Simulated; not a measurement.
# How many bands does the GW gap of SrSnO3 (Pm-3m) need?, part 2 of 2

Wanted: a G0W0 gap for SrSnO3 (Pm-3m) that is converged in bands and cutoff, or an estimate of the limit.

G0W0 on LDA, plane waves, PAW. Known limits of the many-body steps: not at the basis limit; no spin-orbit coupling; coarse k mesh.

So far. Step 4 (516 empty bands, screening to 230 eV): Against the run with 4×4×4 mesh, 240 empty bands, screening to 138 eV, the gap moves by +0.03 eV.

The database entry behind the starting cell is an old determination (1946), so it need not match the best structure at ambient conditions.

### Step 5. Changing the frequency model: 4×4×4 mesh, 516 empty bands, screening to 230 eV, plasmon pole

A plasmon pole stands in for the full frequency dependence of the screening; this run shows what that costs in accuracy.

File input.yaml:

```yaml
crystal:
  lattice:
    - [4.0254, 0.0, 0.0]
    - [0.0, 4.0254, 0.0]
    - [0.0, 0.0, 4.0254]
  atoms:
    - { symbol: Sr, position: [0.5, 0.5, 0.5] }
    - { symbol: Sn, position: [0.0, 0.0, 0.0] }
    - { symbol: O, position: [0.5, 0.0, 0.0] }
    - { symbol: O, position: [0.0, 0.5, 0.0] }
    - { symbol: O, position: [0.0, 0.0, 0.5] }
kpoints:
  mp_grid: { grid: [4, 4, 4] }
hamiltonian:
  xc: lda
scf:
  occupations: { method: fixed }
gw:
  n_empty_bands: 516
  ecut_chi: 230.0
  qp_bands: [v2, c2]
  qp_kpoints: band_edges
  screening: { model: godby_needs }
```

Command:

```sh
dft run input.yaml --threads 3 --pin off --max-ram 92160MiB --backend cuda --events-out ev --progress --plain --runs-dir out --devices 1 --max-vram 13GiB  # rebuilt from the run's record
```

Numbers of over 12 decimals in the logs are rounded to 6 here.

What it wrote:

```text
GPUs: using 1 of 1 available (devices: 1).
[...]
GPU FFT provider: cuFFT
GPU libraries: cuBLAS 13.8.2, cuFFT 12.4.0, cuSOLVER 12.3.4
Crystal: 5 atoms, lattice volume = 65.227 Å³
Basis set: ecut = 420 eV, 1309 PW (Γ)
Bands: 26, of which v1, the nominal top of the filled ones, is band 21 counted from 1 (20 counted from 0)
Symmetry: 48 space group operations
[...]
k-points: 10 of 64
[...]
5    23     17.2688    -8.4947    -4.8868   -14.8786  0.8476    18.7888    18.7659  root
[...]
9    20      9.5386   -26.3621     4.5615   -20.9779  0.7827     8.7124     8.7160  root
     9    21      9.5386   -26.3621     4.5615   -20.9779  0.7827     8.7124     8.7160  root
     9    22     15.0931    -8.5201    -4.5241   -14.2287  0.8498    16.2830    16.2776  root
     9    23     15.0931    -8.5201    -4.5241   -14.2287  0.8498    16.2830    16.2776  root
[key lines of the parts left out:]
SCF converged after 6 iterations
Free energy (F): -10993.558023 eV
Fermi energy:    9.538639 eV
```

Elapsed: 13 s, on 1 × NVIDIA H100 80GB HBM3 (shared by 6 runs) with 3 threads of AMD EPYC 7R13 (Zen 3), shared host; peak memory 2.2 GiB; 26 s of CPU time.

This step gave:

| Property | Result |
| --- | --- |
| bands summed | 537 |
| plasmon-pole fit frequency | 29.80 eV |
| RPA ε∞ on this mesh (eigenvalues) | 4.238, 4.238, 4.238 |
| plane waves in the screening matrix | 485 |
| G0W0 gap on the mesh | 3.477 eV |
| k of the valence top | -0.5, -0.5, -0.5 |
| k of the conduction bottom | 0, 0, 0 |
| starting gap on the mesh | 1.622 eV |
| least direct G0W0 gap on the computed points | 4.354 eV |

Against the run with 4×4×4 mesh, 516 empty bands, screening to 230 eV, the gap moves by −0.010 eV.

### Step 6. Changing the files and raising the bands: 4×4×4 mesh, 765 empty bands, screening to 299 eV, hard PAW files

Other atomic data (hard PAW) test the pseudisation: the cutoff goes from 420 to 930 eV and the valence electrons from 42 to 50, which opens shells that were frozen. Bands and screening cutoff change too, so the step is no clean test of the files.

input.yaml, the sections that differ from step 5:

```yaml
hamiltonian:
  xc: lda
  pseudopotentials: { kind: paw, source: dft }
gw:
  n_empty_bands: 765
  ecut_chi: 299.0
  qp_bands: [v2, c2]
  qp_kpoints: band_edges
  screening: { model: contour_deformation }
# crystal, kpoints, scf: as in step 5
```

What it wrote:

```text
GPUs: using 1 of 1 available (devices: 1).
[...]
GPU FFT provider: cuFFT
GPU libraries: cuBLAS 13.8.2, cuFFT 12.4.0, cuSOLVER 12.3.4
Crystal: 5 atoms, lattice volume = 65.227 Å³
Basis set: ecut = 930 eV, 4169 PW (Γ)
Bands: 30, of which v1, the nominal top of the filled ones, is band 25 counted from 1 (24 counted from 0)
Symmetry: 48 space group operations
[...]
k-points: 10 of 64
[...]
5    27     18.1778    -8.4912    -5.0587   -14.8765  0.8118    19.5327    19.5044  root
[...]
9    24     10.4471   -26.3634     4.2553   -20.9773  0.7538     9.2959     9.3163  root
     9    25     10.4471   -26.3634     4.2553   -20.9773  0.7538     9.2959     9.3163  root
     9    26     15.9997    -8.5149    -4.6247   -14.2255  0.8306    17.0994    17.0855  root
     9    27     15.9997    -8.5149    -4.6247   -14.2255  0.8306    17.0994    17.0855  root
[key lines of the parts left out:]
SCF converged after 8 iterations
Free energy (F): -14695.078948 eV
Fermi energy:    10.447146 eV
```

It took 23 s on 1 × NVIDIA H100 80GB HBM3 (shared by 6 runs) with 3 threads; peak memory 2.8 GiB.

This step gave:

| Item | Value |
| --- | --- |
| bands summed | 790 |
| RPA ε∞ on this mesh (eigenvalues) | 4.236, 4.236, 4.236 |
| plane waves in the screening matrix | 751 |
| G0W0 gap on the mesh | 3.668 eV |
| k of the valence top | -0.5, -0.5, -0.5 |
| k of the conduction bottom | 0, 0, 0 |
| starting gap on the mesh | 1.622 eV |
| least direct G0W0 gap on the computed points | 4.509 eV |

Against the run with 4×4×4 mesh, 516 empty bands, screening to 230 eV, the gap moves by +0.18 eV.

### Step 7. Side by side

Times are wall times on 1 × NVIDIA H100 80GB HBM3 (shared by 6 runs) with 3 threads of AMD EPYC 7R13 (Zen 3), shared host, good to a factor of about two.

```
 mesh        files            frequency  bands summed  cutoff (eV)  start (eV)  G0W0 (eV)   time  host memory (GiB)
4×4×4  default PAW  contour deformation           105           69       1.622      3.482  7.9 s                1.0
4×4×4  default PAW  contour deformation           261          138       1.622      3.453   11 s                1.2
4×4×4  default PAW  contour deformation           537          230       1.622      3.487   16 s                1.7
4×4×4  default PAW         plasmon pole           537          230       1.622      3.477   13 s                2.2
4×4×4     hard PAW  contour deformation           790          299       1.622      3.668   23 s                2.8
```

How the two edges are built up, in eV (the quasiparticle level is the starting level plus Σx plus Σc less Vxc):

```
      run               edge  start      Σx     Σc     Vxc     Z     QP
105 bands        valence top   9.54  -26.36   5.02  -20.98  0.76   9.18
105 bands  conduction bottom  11.16  -14.70  -3.51  -19.70  0.83  12.66
261 bands        valence top   9.54  -26.36   4.68  -20.98  0.76   8.83
261 bands  conduction bottom  11.16  -14.70  -3.88  -19.70  0.83  12.29
537 bands        valence top   9.54  -26.36   4.44  -20.98  0.75   8.59
537 bands  conduction bottom  11.16  -14.70  -4.09  -19.70  0.82  12.08
```

### Step 8. Summary of results

```json
{
  "105 bands, 69 eV": "3.482 eV",
  "261 bands, 138 eV": "3.453 eV",
  "537 bands, 230 eV": "3.487 eV",
  "mesh and start": "4×4×4, LDA"
}
```

In words: From 105 to 537 bands the gap moves by +0.005 eV while the time grows 2.1-fold. Σc changes by −0.59 eV at the valence top and −0.58 eV at the conduction bottom, so the levels themselves move more than the gap between them. The gap turns back along the series, so no limit is drawn from it. The plasmon-pole model gives −0.01 eV against contour deformation, 1 % of the correction. With hard PAW files and 790 bands the gap is 3.67 eV. The 4×4×4 mesh is coarse for this cell (its supercell is 16 Å along the shortest edge). The RPA ε∞ on it, from the LDA start, is 4.24; such meshes misread the long-range screening, most where the gap is narrow. This is the ideal cubic cell; many perovskites, halides above all, are cubic only on average, and local tilts or off-centring can widen the gap. The many-body steps are scalar-relativistic: spin-orbit coupling is not in them.

[Paths, hosts, dates, memory and timing lines, banners, echoed tables and standing remarks are left out of the program output.]

[Logs are printed without paths, hosts, clocks, repeated set-up lines and the standing remarks that a program may print on its own settings, such as how far it seeks lower states.]

[Runs of the session that timed out or met a known fault of the program may be left out.]

[Cells called generated may have been cut or substituted from an entry of the Crystallography Open Database or the Materials Project.]

[Hosts, paths, dates, database ids (printed as entryN), source tags and the programs' standing remarks are cut or masked in the printed files.]
